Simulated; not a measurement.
# SiRh: convergence and level of theory in optics

Aim: to see which settings the spectrum of SiRh depends on, and what each costs.

Calculated with an electronic-structure code; DFT, PBEsol, plane-wave PAW, default files, scalar-relativistic, independent-particle optical response without local fields.

## Step 1: The starting structure

The structure is cubic, space group P2_13 (No. 198). The conventional cell has a = 4.686 Å, b = 4.686 Å, c = 4.686 Å, α = 90.00°, β = 90.00°, γ = 90.00°. Rh has 7 Si at 2.48 to 2.53 Å nearest. Nearest to Si lie 7 Rh at 2.48 to 2.53 Å. Farther neighbours are not listed.

## Step 2: Spectrum

The spectrum is a sum over vertical transitions between filled and empty bands at the fixed density, so many empty bands are needed.

Contents of input.yaml:

```yaml
crystal:
  lattice:
    - [4.68607869, 0.0, 0.0]
    - [0.0, 4.68607869, 0.0]
    - [0.0, 0.0, 4.68607869]
  atoms:
    - { symbol: Rh, position: [0.15329273, 0.15329273, 0.15329273] }
    - { symbol: Rh, position: [0.34670727, 0.84670727, 0.65329273] }
    - { symbol: Rh, position: [0.65329273, 0.34670727, 0.84670727] }
    - { symbol: Rh, position: [0.84670727, 0.65329273, 0.34670727] }
    - { symbol: Si, position: [0.84190112, 0.84190112, 0.84190112] }
    - { symbol: Si, position: [0.65809888, 0.15809888, 0.34190112] }
    - { symbol: Si, position: [0.34190112, 0.65809888, 0.15809888] }
    - { symbol: Si, position: [0.15809888, 0.34190112, 0.65809888] }
kpoints:
  mp_grid: { grid: [6, 6, 6] }
scf:
  occupations: { method: fermi_dirac, width: 0.05 }
hamiltonian:
  xc: pbesol
  pseudopotentials: { kind: paw }
output:
  optics:
    e_range: [0, 20]
    de: 0.05
    sigma: 0.1
    drude_damping: 0.05
    nscf_kmesh: { grid: [8, 8, 8] }
    bands: { spectra_wanted_up_to: 20 }
```

On the command line:

```sh
$ dft run input.yaml --threads 8 --pin off --max-ram 16384MiB --backend cpu --events-out ev --progress --plain --runs-dir out
```

Numbers of over 12 decimals in the logs are rounded to 6 here.

What it wrote:

```text
[...]
Crystal: 8 atoms, lattice volume = 102.903 Å³
Basis set: ecut = 420 eV, 2007 PW (Γ)
Bands: 51, of which v1, the nominal top of the filled ones, is band 42 counted from 1 (41 counted from 0)
[...]
Space group: P213 (ITA 198), of the structure as read, at distance tolerance 4.7e-5 Å
k-points: 24 of 216 (time reversal used)
[...]
SCF 1 converged in 9 iterations: F = -27848.029774 eV  dr2 = 7.44e-12
[...]
SCF converged after 9 iterations
Free energy (F): -27848.029774 eV
[...]
Fermi energy:    18.255263 eV
[...]
(head of the table of spectra)
# intraband_term = drude
# n_periodic_directions = 3
# eps1_interband_at_0(xx yy zz xy xz yz) = 55.014173 55.014173 55.014173 -0.000000 0.000000 -0.000000
# eps1_interband_at_0_completed(xx yy zz) = 55.146835 55.146835 55.146835
# k_sum = mesh_cells
# eps2_relative_error = 0.0003
# drude_weight_relative_error = 0.0028
# eps1_interband_at_0_relative_error = 0.0037
# f_sum_interband_n_eff(xx yy zz) = 53.409129 53.409129 53.409129
# f_sum_interband_n_eff_momentum_only(xx yy zz) = 41.075486 41.075486 41.075486
# fermi_ev = 18.239272
# fermi_mp_grid = 8 8 8
# fermi_mp_shift = 0 0 0
# occupation_method = fermi_dirac
# smearing_width_ev = 5e-2
# drude_damping_ev = 5e-2
# drude_plasma_energy_squared_ev2(xx yy zz xy xz yz) = 2.320117 2.320117 2.320117 0.000000 -0.000000 0.000000
# drude_plasma_energy_ev(xx yy zz) = 1.523193 1.523193 1.523193
# f_sum_intraband_n_eff(xx yy zz) = 0.173151 0.173151 0.173151
# f_sum_n_eff(xx yy zz) = 53.582280 53.582280 53.582280 of n_electrons = 84.000000
```

Run time: 2.1 min. Hardware: 8 threads of Arm Neoverse V2, shared host; peak memory 2.5 GiB.

Read-outs, printed or worked out from the files:

```
main peak of the optical conductivity above 1 eV, first axis : 7.141 eV
Drude plasma energy, first axis                              : 1.523 eV
bands summed                                                 : 101
spectra valid up to                                          : 28.49 eV
program's estimate of the k-sum error in Im epsilon          : 0.03 %
electrons in the f-sum                                       : 53.58
```

The Im ε, any direction has structure finer than the step of the table below, so its rows give means over 1 eV, whole bins alone (the curve runs from 0.3 to 20 eV). Peaks (eV: height): 1.1: 46.3, 2.4: 21.7.

Im ε, any direction against photon energy; means over each step:

photon energy (eV), Im ε, any direction and a bar:
```
        1       28.9 ##############################
        2       14.6 ###############
        3       15.6 ################
        4       11.8 ############
        5       12.8 #############
        6       12.8 #############
        7       12.0 ############
        8        8.6 ########
        9        6.5 ######
       10        5.1 #####
       11        4.0 ###
       12        3.5 ###
       13        2.9 ##
       14        2.0 #
       15        1.6 #
       16        1.3 #
       17        1.1 
       18        0.9 
       19        0.8
```

## Step 3: Functional LDA

The cell stays as it is, so only the potential changes with the functional.

This step: DFT, LDA, plane-wave PAW, default files, scalar-relativistic, independent-particle optical response without local fields.

Edit input.yaml of step 2 so:

```diff
@@ -19,3 +19,3 @@
 hamiltonian:
-  xc: pbesol
+  xc: lda
   pseudopotentials: { kind: paw }
```

What it wrote:

```text
[...]
Crystal: 8 atoms, lattice volume = 102.903 Å³
Basis set: ecut = 420 eV, 2007 PW (Γ)
Bands: 51, of which v1, the nominal top of the filled ones, is band 42 counted from 1 (41 counted from 0)
[...]
k-points: 24 of 216 (time reversal used)
[...]
SCF 1 converged in 9 iterations: F = -27556.170823 eV  dr2 = 7.81e-12
[...]
SCF converged after 9 iterations
Free energy (F): -27556.170823 eV
[...]
Fermi energy:    18.087071 eV
[...]
(head of the table of spectra)
# intraband_term = drude
# n_periodic_directions = 3
[...]
# eps1_interband_at_0_completed(xx yy zz) = 55.846915 55.846915 55.846915
# k_sum = mesh_cells
# eps2_relative_error = 0.0003
# drude_weight_relative_error = 0.0029
# eps1_interband_at_0_relative_error = 0.0037
# f_sum_interband_n_eff(xx yy zz) = 53.308145 53.308145 53.308145
# f_sum_interband_n_eff_momentum_only(xx yy zz) = 41.103716 41.103716 41.103716
# fermi_ev = 18.070773
# fermi_mp_grid = 8 8 8
# fermi_mp_shift = 0 0 0
# occupation_method = fermi_dirac
# smearing_width_ev = 5e-2
# drude_damping_ev = 5e-2
[...]
# drude_plasma_energy_ev(xx yy zz) = 1.536424 1.536424 1.536424
# f_sum_intraband_n_eff(xx yy zz) = 0.176172 0.176172 0.176172
# f_sum_n_eff(xx yy zz) = 53.484317 53.484317 53.484317 of n_electrons = 84.000000
```

It took 2.1 min on 8 threads; peak memory 2.5 GiB; 15 min of CPU time.

Read-outs, printed or worked out from the files:

| Item | Value |
| --- | --- |
| main peak of the optical conductivity above 1 eV, first axis | 7.107 eV |
| Drude plasma energy, first axis | 1.536 eV |
| spectra valid up to | 28.43 eV |
| electrons in the f-sum | 53.48 |

The Im ε has structure finer than the step of the table below, so its rows give means over 0.5 eV, whole bins alone (the curve runs from 0.3 to 20 eV). Peaks (eV: height): base run 1.05: 46.3, 2.40: 21.7; functional LDA 1.05: 46.3, 2.40: 22.2.

The runs together. Table of Im ε by photon energy; means over each step:

| photon energy (eV) | base run | functional LDA |
| --- | --- | --- |
| 1.0 | 41.0 | 41.1 |
| 1.5 | 14.9 | 14.6 |
| 2.0 | 13.7 | 14.4 |
| 2.5 | 20.1 | 20.5 |
| 3.0 | 14.8 | 14.7 |
| 3.5 | 12.7 | 12.9 |
| 4.0 | 11.2 | 11.2 |
| 4.5 | 13.4 | 13.7 |
| 5.0 | 12.1 | 12.2 |
| 5.5 | 12.2 | 12.3 |
| 6.0 | 13.0 | 13.0 |
| 6.5 | 12.7 | 12.8 |
| 7.0 | 12.5 | 12.6 |
| 7.5 | 10.1 | 9.78 |
| 8.0 | 8.47 | 8.35 |
| 8.5 | 7.79 | 7.63 |
| 9.0 | 6.36 | 6.17 |
| 9.5 | 5.58 | 5.52 |
| 10.0 | 5.08 | 5.01 |
| 10.5 | 4.50 | 4.42 |
| 11.0 | 3.90 | 3.84 |
| 11.5 | 3.78 | 3.76 |
| 12.0 | 3.47 | 3.46 |
| 12.5 | 3.32 | 3.31 |
| 13.0 | 2.92 | 2.90 |
| 13.5 | 2.30 | 2.29 |
| 14.0 | 1.97 | 1.96 |
| 14.5 | 1.77 | 1.76 |
| 15.0 | 1.52 | 1.52 |
| 15.5 | 1.47 | 1.47 |
| 16.0 | 1.27 | 1.26 |
| 16.5 | 1.21 | 1.20 |
| 17.0 | 1.08 | 1.07 |
| 17.5 | 0.983 | 0.966 |
| 18.0 | 0.886 | 0.875 |
| 18.5 | 0.870 | 0.864 |
| 19.0 | 0.752 | 0.739 |
| 19.5 | 0.759 | 0.756 |

The conductivity's main peak above 1 eV goes from 7.14 to 7.11 eV and the Drude plasma energy along the first axis goes from 1.52 to 1.54 eV, at about the same cost.

## Step 4: Spin-orbit coupling

Does spin-orbit coupling matter here? It needs spinor wave functions, so it costs several times more.

This step: DFT, PBEsol, plane-wave PAW, default files, with spin-orbit coupling, independent-particle optical response without local fields.

Edit input.yaml of step 3 so:

```diff
@@ -19,4 +19,7 @@
 hamiltonian:
-  xc: lda
-  pseudopotentials: { kind: paw }
+  xc: pbesol
+  pseudopotentials: { kind: paw_fr }
+magnetization:
+  noncollinear: true
+  spin_orbit: true
 output:
```

What it wrote:

```text
[...]
Crystal: 8 atoms, lattice volume = 102.903 Å³
Basis set: ecut = 420 eV, 2007 PW (Γ)
Bands: 102, of which v1, the nominal top of the filled ones, is band 84 counted from 1 (83 counted from 0)
[...]
k-points: 24 of 216 (time reversal used)
[...]
SCF 1 converged in 11 iterations: F = -27855.118902 eV  dr2 = 1.47e-12
[...]
SCF converged after 11 iterations
Magnetization: |M| = 0.0000 μB,  M = (+0.0000, +0.0000, +0.0000) μB
[...]
Free energy (F): -27855.118902 eV
[...]
Fermi energy:    18.262304 eV
[...]
(head of the table of spectra)
# intraband_term = drude
# n_periodic_directions = 3
[...]
# eps1_interband_at_0_completed(xx yy zz) = 63.410258 63.410258 63.410258
# k_sum = mesh_cells
# eps2_relative_error = 0.0002
# drude_weight_relative_error = 0.0053
# eps1_interband_at_0_relative_error = 0.0062
# f_sum_interband_n_eff(xx yy zz) = 53.429696 53.429696 53.429696
# f_sum_interband_n_eff_momentum_only(xx yy zz) = 41.110504 41.110504 41.110504
# fermi_ev = 18.247666
# fermi_mp_grid = 8 8 8
# fermi_mp_shift = 0 0 0
# occupation_method = fermi_dirac
# smearing_width_ev = 5e-2
# drude_damping_ev = 5e-2
[...]
# drude_plasma_energy_ev(xx yy zz) = 1.499211 1.499211 1.499211
# f_sum_intraband_n_eff(xx yy zz) = 0.167741 0.167741 0.167741
# f_sum_n_eff(xx yy zz) = 53.597437 53.597437 53.597437 of n_electrons = 84.000000
```

It took 29 min on 8 threads; peak memory 7.5 GiB; 2.7 h of CPU time.

Read-outs, printed or worked out from the files:

| Item | Value |
| --- | --- |
| main peak of the optical conductivity above 1 eV, first axis | 7.153 eV |
| Drude plasma energy, first axis | 1.499 eV |
| bands summed | 202 |
| spectra valid up to | 28.51 eV |
| program's estimate of the k-sum error in Im epsilon | 0.02 % |
| electrons in the f-sum | 53.60 |

The Im ε has structure finer than the step of the table below, so its rows give means over 1 eV, whole bins alone (the curve runs from 0.3 to 20 eV). Peaks (eV: height): base run 1.1: 46.3, 2.4: 21.7; spin-orbit coupling 1.1: 46.8, 2.4: 21.1.

The runs together. Table of Im ε by photon energy; means over each step:

| photon energy (eV) | base run | spin-orbit coupling |
| --- | --- | --- |
| 1 | 28.9 | 29.0 |
| 2 | 14.6 | 14.7 |
| 3 | 15.6 | 15.4 |
| 4 | 11.8 | 11.9 |
| 5 | 12.8 | 12.8 |
| 6 | 12.8 | 12.8 |
| 7 | 12.0 | 12.0 |
| 8 | 8.55 | 8.54 |
| 9 | 6.47 | 6.48 |
| 10 | 5.09 | 5.09 |
| 11 | 3.99 | 4.00 |
| 12 | 3.53 | 3.53 |
| 13 | 2.87 | 2.86 |
| 14 | 2.00 | 2.00 |
| 15 | 1.56 | 1.56 |
| 16 | 1.31 | 1.31 |
| 17 | 1.09 | 1.09 |
| 18 | 0.897 | 0.897 |
| 19 | 0.788 | 0.789 |

The conductivity's main peak above 1 eV hardly moves (7.141 to 7.153 eV) and the Drude plasma energy along the first axis goes from 1.52 to 1.50 eV, at 14 times the base run's time.

## Step 5: Norm-conserving files

Norm-conserving potentials need a higher cutoff and treat the core region otherwise than PAW, so they check the potentials.

This step: DFT, PBEsol, plane waves, norm-conserving files, scalar-relativistic, independent-particle optical response without local fields.

Edit input.yaml of step 4 so:

```diff
@@ -20,6 +20,3 @@
   xc: pbesol
-  pseudopotentials: { kind: paw_fr }
-magnetization:
-  noncollinear: true
-  spin_orbit: true
+  pseudopotentials: { kind: nc }
 output:
```

What it wrote:

```text
[...]
Crystal: 8 atoms, lattice volume = 102.903 Å³
Basis set: ecut = 1197.300995 eV, 9771 PW (Γ)
Bands: 51, of which v1, the nominal top of the filled ones, is band 42 counted from 1 (41 counted from 0)
[...]
k-points: 24 of 216 (time reversal used)
[...]
SCF 1 converged in 7 iterations: F = -13226.077103 eV  dr2 = 5.93e-8
[...]
SCF converged after 7 iterations
Free energy (F): -13226.077103 eV
[...]
Fermi energy:    18.408601 eV
[...]
(head of the table of spectra)
# intraband_term = drude
# n_periodic_directions = 3
[...]
# eps1_interband_at_0_completed(xx yy zz) = 55.100856 55.100856 55.100856
# k_sum = mesh_cells
# eps2_relative_error = 0.0005
# drude_weight_relative_error = 0.0069
# eps1_interband_at_0_relative_error = 0.0037
# f_sum_interband_n_eff(xx yy zz) = 53.020974 53.020974 53.020974
# f_sum_interband_n_eff_momentum_only(xx yy zz) = 58.880793 58.880793 58.880793
# fermi_ev = 18.392972
# fermi_mp_grid = 8 8 8
# fermi_mp_shift = 0 0 0
# occupation_method = fermi_dirac
# smearing_width_ev = 5e-2
# drude_damping_ev = 5e-2
[...]
# drude_plasma_energy_ev(xx yy zz) = 1.521369 1.521369 1.521369
# f_sum_intraband_n_eff(xx yy zz) = 0.172736 0.172736 0.172736
# f_sum_n_eff(xx yy zz) = 53.193710 53.193710 53.193710 of n_electrons = 84.000000
```

Run time: 3.2 min. Hardware: 8 threads; peak memory 4.3 GiB; 24 min of CPU time.

Numbers from this step:

- main peak of the optical conductivity above 1 eV, first axis: 7.143 eV
- Drude plasma energy, first axis: 1.521 eV
- bands summed: 101
- spectra valid up to: 28.80 eV
- program's estimate of the k-sum error in Im epsilon: 0.05 %
- electrons in the f-sum: 53.19

The Im ε has structure finer than the step of the table below, so its rows give means over 1 eV, whole bins alone (the curve runs from 0.3 to 20 eV). Peaks (eV: height): base run 1.1: 46.3, 2.4: 21.7; norm-conserving files 1.1: 46.3, 2.4: 21.7.

The runs together. The Im ε by photon energy; means over each step:

| photon energy (eV) | base run | norm-conserving files |
| --- | --- | --- |
| 1 | 28.9 | 28.9 |
| 2 | 14.6 | 14.6 |
| 3 | 15.6 | 15.6 |
| 4 | 11.8 | 11.8 |
| 5 | 12.8 | 12.8 |
| 6 | 12.8 | 12.7 |
| 7 | 12.0 | 12.0 |
| 8 | 8.55 | 8.50 |
| 9 | 6.47 | 6.42 |
| 10 | 5.09 | 5.05 |
| 11 | 3.99 | 3.95 |
| 12 | 3.53 | 3.49 |
| 13 | 2.87 | 2.86 |
| 14 | 2.00 | 1.98 |
| 15 | 1.56 | 1.53 |
| 16 | 1.31 | 1.28 |
| 17 | 1.09 | 1.07 |
| 18 | 0.897 | 0.865 |
| 19 | 0.788 | 0.754 |

The conductivity's main peak above 1 eV stays at 7.14 eV and the Drude plasma energy along the first axis stays at 1.52 eV, at 1.5 times the base run's time.

## Step 6: Cost and result

Times are for 8 threads of Arm Neoverse V2, shared host. The runs compared:

| no. | run | Drude plasma energy, first axis (eV) | main peak of the optical conductivity above 1 eV, first axis (eV) | time | memory (GiB) |
| --- | --- | --- | --- | --- | --- |
| 1 | spectrum | 1.523 | 7.141 | 2.1 min | 2.5 |
| 2 | functional LDA | 1.536 | 7.107 | 2.1 min | 2.5 |
| 3 | spin-orbit coupling | 1.499 | 7.153 | 29 min | 7.5 |
| 4 | norm-conserving files | 1.521 | 7.143 | 3.2 min | 4.3 |

## Step 7: What came out

| Quantity | Value |
| --- | --- |
| main peak of the optical conductivity above 1 eV, first axis | 7.14 eV |
| Drude plasma energy, first axis | 1.52 eV |

What this shows: The Drude plasma energy along the first axis moves most in “spin-orbit coupling” (-2 %). It changes by under 1 % in “functional LDA” and “norm-conserving files”. Along x the bare Drude plasma energy is 1.5 eV; Re ε first rises through zero at 0.25 eV, far lower, because interband transitions screen the carriers. Im ε is 22 there, so the loss peak at that energy is weak. Across the runs of step 6 the Drude plasma energy, first axis runs from 1.50 eV (spin-orbit coupling) to 1.54 eV (functional LDA), while the wall time spans a factor of 14. In the base run ε includes the program's bounded estimate of what the bands above those summed add. The carriers' damping of 0.05 eV is typed, not computed; at 0.8 eV the carriers give 1 % of Im ε along the first axis; the rest comes from the sum over bands, which at low energy also holds close bands and the noise of the mesh. The Fermi-Dirac width of 0.05 eV acts as an electron temperature of 580 K in the carriers' term.

[Logs are printed without paths, hosts, clocks, repeated set-up lines and the standing remarks that a program may print on its own settings, such as how far it seeks lower states.]

[Hosts, paths, dates, database ids (printed as entryN), source tags and the programs' standing remarks are cut or masked in the printed files.]
